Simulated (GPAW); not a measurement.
# How SrO absorbs and reflects light

Wanted: where SrO starts to absorb, how strongly, and its refractive index. The cell comes from an older database entry, whose edges can differ from later determinations, mostly by under a per cent.

Main program and level: GPAW 26.7.0; DFT, PBE, plane-wave PAW (GPAW data sets), scalar-relativistic, RPA, optical limit.

The database entry behind the starting cell differs from later determinations by our own check (about 0.5 % short), so it need not match the best structure at ambient conditions.

## 1. The starting structure

Symmetry: Fm-3m, No. 225, cubic system. Conventional cell: a = 5.133 Å, b = 5.133 Å, c = 5.133 Å, α = 90.00°, β = 90.00°, γ = 90.00°. Sr has 6 O at 2.57 Å nearest. Nearest to O lie 6 Sr at 2.57 Å. Farther neighbours and most contacts between anions are not listed.

Structure file:

```cif
data_structure
_symmetry_space_group_name_H-M 'P 1'
_symmetry_Int_Tables_number 1
_cell_length_a 3.6293
_cell_length_b 3.6293
_cell_length_c 3.6293
_cell_angle_alpha 60.000
_cell_angle_beta 60.000
_cell_angle_gamma 60.000
_cell_volume 33.80
loop_
_atom_site_label
_atom_site_type_symbol
_atom_site_fract_x
_atom_site_fract_y
_atom_site_fract_z
_atom_site_occupancy
Sr1 Sr 0.50000 0.50000 0.50000 1
O2 O 0.00000 0.00000 0.00000 1
```

## 2. Bands for the response

At the fixed density, many empty bands are solved on the mesh of the response, since the spectrum sums over them.

This step: DFT, PBE, plane-wave PAW (GPAW data sets), scalar-relativistic, bands at fixed density (GPAW 26.7.0).

Contents of nscf.py:

```python
from ase.dft.bandgap import bandgap
from gpaw import GPAW, FermiDirac

calc = GPAW('gs.gpw').fixed_density(kpts={'size': (12, 12, 12), 'gamma': True}, nbands=32, convergence={'bands': 26},
                                    occupations=FermiDirac(0.001), txt='nscf.txt')
print('gap (eV)', bandgap(calc, output=None)[0])
print('direct gap (eV)', bandgap(calc, direct=True, output=None)[0])
print('top band over the Fermi level (eV)', min(calc.get_eigenvalues(kpt=k)[25] for k in range(len(calc.get_ibz_k_points()))) - calc.get_fermi_level())
calc.write('full.gpw', mode='all')
```

Launch:

```
OMP_NUM_THREADS=1 python nscf.py
```

Numbers of over 12 decimals in the logs are rounded to 6 here.

What it wrote:

```text
Diagonalizing LCAO Hamiltonian
Converting LCAO to pw mode
convergence criteria:
- Maximum integral of absolute [eigenst]ate change: 4e-08 eV^2 / valence electron
maximum number of iterations: 150

SCF iterations
|iter     |      energy | eigst |  dens |
|iter:   1||             | +3.36 |       |
|iter:   2||             | +1.54 |       |
|iter:   3||             | -0.87 |       |
|iter:   4||             | -2.45 |       |
|iter:   5||             | -4.14 |       |
|iter:   6||             | -5.31 |       |
|iter:   7||             | -6.91 |       |
|iter:   8||             | -7.78c|       |
SCF steps: 8
  __  _  _
 | _ |_)|_||  |
 |__||  | ||/\| - 26.7.0

Versions:
  Python: 3.12.14
  ASE:    3.29.0
  Numpy:  2.5.5
  Scipy:  1.18.1
  Libxc:  7.0.0

Input parameters:
  mode=PW(ecut=500.0),
  convergence={'bands': 26},
  gpts=array([20, 20, 20]),
  kpts=MonkhorstPack(size=(12, 12, 12), gamma=True),
  maxiter=150,
  nbands=32,
  occupations=Occupations(name='fermi-dirac', width=0.001, fixmagmom=False),
  parallel={},
  xc=XC(name='PBE')

--- standard output ---
gap (eV) 3.361666
direct gap (eV) 3.423989
top band over the Fermi level (eV) 28.574377
```

Run time: 22 s. Hardware: 1 thread of Arm Neoverse V2, shared host; peak memory 0.18 GiB.

This step gave:

| Quantity | Value |
| --- | --- |
| gap on the k-mesh | 3.362 eV |
| direct gap on the mesh | 3.424 eV |

## 3. Dielectric function, RPA

Transitions between filled and empty bands, summed over the zone, give the optical response, so mesh, band count and broadening shape it.

The induced potential is part of this response.

This step: DFT, PBE, plane-wave PAW (GPAW data sets), scalar-relativistic, RPA, optical limit (GPAW 26.7.0).

Contents of df.py:

```python
from gpaw.response.df import DielectricFunction

df = DielectricFunction('full.gpw', frequencies={'type': 'nonlinear', 'domega0': 0.03, 'omega2': 8},
                        ecut=50,
                        eta=0.15,
                        nbands=26,
                        txt='df.txt')
for direction in ['x']:
    df.get_dielectric_function(xc='RPA', direction=direction, filename=f'df_{direction}.csv')
```

Launch:

```
OMP_NUM_THREADS=1 python df.py
```

What it wrote:

```text
Using integrator: PointIntegrator
NonLinearFrequencyDescriptor(from 0.000 to 67.159 eV, 501 points)
Nonperiodic BCs:  [False False False]
Using integrator: PointIntegrator
NonLinearFrequencyDescriptor(from 0.000 to 67.159 eV, 501 points)
Nonperiodic BCs:  [False False False]

Calculating chi0 body with:
    Ground state adapter containing:
    Number of spins: 1
    Number of kpoints: 1728
    Number of irreducible kpoints: 72
    Number of completely occupied states: 8
    Number of partially occupied states: 8

    Linear response parametrization:
    q_c: [0.0, 0.0, 0.0]
    Number of frequency points: 501
    Planewave cutoff: 50.0
    Number of bands: 26
    Number of planewaves: 27
    Broadening (eta): 0.15

Integrating chi0 body.

Symmetries of q_c:
    Direct symmetries (Uq -> q): 48
    Indirect symmetries (TUq -> q): 0
In total 48 allowed symmetries.

72 groups of equivalent kpoints. 95.833333% reduction.

Integral kind: spectral function

Calculating chi0 optical extensions with:
    Ground state adapter containing:
    Number of spins: 1
    Number of kpoints: 1728
    Number of irreducible kpoints: 72
    Number of completely occupied states: 8
    Number of partially occupied states: 8

    Linear response parametrization:
    Number of frequency points: 501
    Planewave cutoff: 50.0
    Number of bands: 26
    Number of planewaves: 27
    Broadening (eta): 0.15
Integrating chi0 head and wings.

Symmetries of q_c:
    Direct symmetries (Uq -> q): 48
    Indirect symmetries (TUq -> q): 0
In total 48 allowed symmetries.

72 groups of equivalent kpoints. 95.833333% reduction.

Integral kind: spectral function wings
```

Run time: 5.2 s. Hardware: 1 thread; peak memory 0.21 GiB.

Read-outs, printed or worked out from the files:

* electronic dielectric constant ε∞, mean over x, y and z (by symmetry where fewer were run): 3.575
* main peak of Im epsilon, first axis: 9.379 eV

Some rows of df_x.csv (energy; Re and Im without local fields; Re and Im with them):

```text
0.000000, 3.854605, -0.000000, 3.575518, -0.000000
0.429336, 3.864060, 0.006668, 3.584103, 0.006054
0.878195, 3.894965, 0.014206, 3.612153, 0.012888
1.347938, 3.953326, 0.023551, 3.665072, 0.021340
1.840057, 4.050244, 0.036590, 3.752800, 0.033078
2.356191, 4.208645, 0.058230, 3.895723, 0.052414
2.898142, 4.489164, 0.108763, 4.147247, 0.097007
3.467895, 5.044838, 0.457797, 4.640669, 0.399128
4.067647, 4.914008, 1.335148, 4.572394, 1.175212
4.699832, 4.517894, 1.686964, 4.219230, 1.515800
5.367152, 4.314084, 2.124174, 4.023357, 1.935646
6.072622, 3.975917, 2.749779, 3.772335, 2.557049
6.819608, 3.891413, 3.018546, 3.695932, 2.822967
7.611886, 3.064106, 3.774089, 2.936950, 3.635005
8.453705, 2.287606, 3.032694, 2.031472, 2.957977
9.349861, 2.139790, 5.150767, 2.041058, 4.882766
10.305790, 0.330471, 3.314101, 0.204614, 3.102002
11.327680, -0.114556, 2.114675, -0.166113, 2.017637
12.422601, 0.483161, 0.884913, 0.298194, 0.856357
13.598673, 0.996777, 1.546884, 0.831130, 1.545654
```

Values under the direct gap are tails of Lorentzian lines. The Im ε, E ∥ x by photon energy; read off at these points:

photon energy (eV), Im ε, E ∥ x and a bar:
```
     0.00       0.00 
     0.50       0.01 
     1.00       0.01 
     1.50       0.02 
     2.00       0.04 
     2.50       0.06 
     3.00       0.11 #
     3.50       0.44 ###
     4.00       1.14 #######
     4.50       1.86 ###########
     5.00       1.80 ###########
     5.50       1.94 ############
     6.00       2.59 ################
     6.50       2.66 ################
     7.00       2.94 ##################
     7.50       3.51 ######################
     7.61       3.63 ######################
     8.00       3.55 ######################
     8.50       2.87 ##################
     9.00       3.36 #####################
     9.35       4.88 ##############################
     9.50       4.66 #############################
    10.00       3.52 ######################
    10.50       2.97 ##################
    11.00       2.29 ##############
    11.50       1.71 ##########
    12.00       1.23 ########
    12.50       0.82 #####
    13.00       0.75 #####
    13.43       1.61 ##########
    13.50       1.59 ##########
```

Table of Re ε, E ∥ x by photon energy:

photon energy (eV), Re ε, E ∥ x and a bar from the least value:
```
      0.0       3.58 #######################
      0.5       3.59 #######################
      1.0       3.62 #######################
      1.5       3.69 ########################
      2.0       3.79 ########################
      2.5       3.95 #########################
      3.0       4.22 ###########################
      3.5       4.67 ##############################
      4.0       4.69 ##############################
      4.5       4.65 ##############################
      5.0       4.52 #############################
      5.5       4.20 ###########################
      6.0       3.90 #########################
      6.5       3.99 ##########################
      7.0       3.60 #######################
      7.5       3.26 #####################
      8.0       2.59 #################
      8.5       2.07 ##############
      9.0       2.82 ###################
      9.5       1.06 ########
     10.0       0.29 ###
     10.5      -0.03 #
     11.0      -0.06 #
     11.5      -0.21 
     12.0      -0.07 #
     12.5       0.38 ####
     13.0       1.04 ########
     13.5       0.93 #######
```

The loss function −Im 1/ε at q → 0, E ∥ x has structure finer than the step of the table below, so its rows give means over 0.5 eV, whole bins alone (the curve runs from 0 to 14.0 eV). Peaks (eV: height): 12.42: 1.04.

Values under the direct gap are tails of Lorentzian lines. Table of loss function −Im 1/ε at q → 0, E ∥ x by energy loss; means over each step:

energy loss (eV), loss function −Im 1/ε at q → 0, E ∥ x and a bar:
```
      0.5       0.00 
      1.0       0.00 
      1.5       0.00 
      2.0       0.00 
      2.5       0.00 
      3.0       0.01 
      3.5       0.02 #
      4.0       0.05 #
      4.5       0.07 ##
      5.0       0.08 ##
      5.5       0.09 ###
      6.0       0.12 ####
      6.5       0.12 ####
      7.0       0.14 ####
      7.5       0.16 #####
      8.0       0.19 ######
      8.5       0.22 #######
      9.0       0.17 #####
      9.5       0.21 ######
     10.0       0.28 #########
     10.5       0.35 ###########
     11.0       0.44 ##############
     11.5       0.57 ##################
     12.0       0.81 #########################
     12.5       0.96 ##############################
     13.0       0.49 ###############
     13.5       0.46 ##############
```

Values under the direct gap are tails of Lorentzian lines. Table of Im ε, E ∥ x by photon energy; read off at these points:

```
photon energy (eV)  without local fields  with local fields
             0.000                     0                  0
             0.250               0.00385            0.00350
             0.500               0.00780            0.00708
             0.750                0.0120             0.0108
             1.000                0.0164             0.0149
             1.250                0.0214             0.0194
             1.500                0.0271             0.0246
             1.750                0.0338             0.0306
             2.000                0.0421             0.0380
             2.250                0.0527             0.0475
             2.500                0.0672             0.0604
             2.750                0.0891             0.0797
             3.000                 0.128              0.114
             3.250                 0.225              0.198
             3.500                 0.503              0.438
             3.750                 0.923              0.797
             4.000                  1.31               1.14
             4.250                  1.21               1.08
             4.500                  2.08               1.86
             4.750                  1.64               1.46
             5.000                  2.01               1.80
             5.250                  2.37               2.18
             5.500                  2.17               1.94
             5.750                  2.54               2.30
             6.000                  2.79               2.59
             6.250                  2.53               2.35
             6.500                  2.87               2.66
             6.750                  2.95               2.77
             7.000                  3.13               2.94
             7.250                  3.27               3.11
             7.500                  3.70               3.51
             7.612                  3.77               3.63
             7.750                  3.50               3.38
             8.000                  3.70               3.55
             8.250                  3.41               3.33
             8.500                  2.96               2.87
             8.750                  2.95               2.76
             9.000                  3.60               3.36
             9.250                  4.75               4.46
             9.350                  5.15               4.88
             9.500                  4.84               4.66
             9.750                  3.96               3.79
            10.000                  3.70               3.52
            10.250                  3.34               3.13
            10.500                  3.17               2.97
            10.750                  2.65               2.50
            11.000                  2.44               2.29
            11.250                  2.17               2.06
            11.500                  1.77               1.71
            11.750                  1.59               1.55
            12.000                  1.24               1.23
            12.250                  1.01              0.988
            12.500                 0.856              0.820
            12.750                 0.756              0.710
            13.000                 0.819              0.753
            13.250                  1.28               1.21
            13.425                  1.64               1.61
            13.500                  1.60               1.59
            13.750                  1.51               1.53
```

The refractive index n and extinction k by photon energy:

```
photon energy (eV)      n        k
               0.0   1.89        0
               0.5   1.89  0.00187
               1.0   1.90  0.00392
               1.5   1.92  0.00639
               2.0   1.95  0.00976
               2.5   1.99   0.0152
               3.0   2.05   0.0277
               3.5   2.16    0.101
               4.0   2.18    0.262
               4.5   2.20    0.423
               5.0   2.17    0.415
               5.5   2.10    0.462
               6.0   2.07    0.625
               6.5   2.09    0.634
               7.0   2.03    0.725
               7.5   2.01    0.874
               8.0   1.87    0.949
               8.5   1.67    0.858
               9.0   1.90    0.886
               9.5   1.71     1.36
              10.0   1.38     1.27
              10.5   1.21     1.23
              11.0   1.05     1.08
              11.5  0.868    0.983
              12.0  0.765    0.806
              12.5  0.802    0.511
              13.0   1.08    0.349
              13.5   1.18    0.676
```

From ε follow the optical constants at some laser and lamp lines:

```
wavelength (nm)     n      k  R (%)     1/α
           1550  1.90  0.003    9.6   40 µm
           1064  1.91  0.005    9.8   18 µm
            800  1.92  0.007   10.0  9.5 µm
            532  1.97  0.013   10.7  3.3 µm
            405  2.06  0.031   12.1  1.0 µm
            308  2.17  0.270   14.3   91 nm
            193  2.08  0.591   15.4   26 nm
```

Below the direct gap, k and the depth come from the tails of the Lorentzian lines, not from transitions.

Rows near the edge hang on the gap, which this functional as a rule makes too small, and phonon-assisted absorption is left out.

## 4. Outcome

```json
{
  "electronic dielectric constant ε∞, mean over x, y and z (by symmetry where fewer were run) (RPA)": "3.58",
  "main peak of Im epsilon, first axis": "9.38 eV"
}
```

In words: At this level (PBE, RPA) SrO has ε∞ = 3.58 and n = 1.90 at 1550 nm, and Im ε peaks at 9.4 eV. On the mesh the gap is 3.36 eV and the least direct gap 3.42 eV, so on this mesh the band edges lie at different points. Local fields change the static value along x from 3.85 to 3.58 (-7 %). Distinct maxima of Im ε, read by a parabola through the highest points, lie at 6.00 eV (2.6), 7.61 eV (3.6), 8.02 eV (3.6) and 9.38 eV (4.9). Excitons and phonon-assisted transitions are missing; PBE gaps are as a rule too small, which pulls the onset down and ε∞ up. The sum runs over mesh points, so small or evenly spaced maxima can still be ripples of the mesh. In this version of GPAW the matrix elements of the optical limit are incomplete, which can lower ε − 1 by up to a tenth where first-row anions or d states rule, and shift it by more in d metals.

[Machine, clock and banner lines and Python warnings are left out of the logs.]

[Logs are printed without paths, hosts, clocks, repeated set-up lines and the standing remarks that a program may print on its own settings, such as how far it seeks lower states.]

[Hosts, paths, dates, database ids (printed as entryN), source tags and the programs' standing remarks are cut or masked in the printed files.]
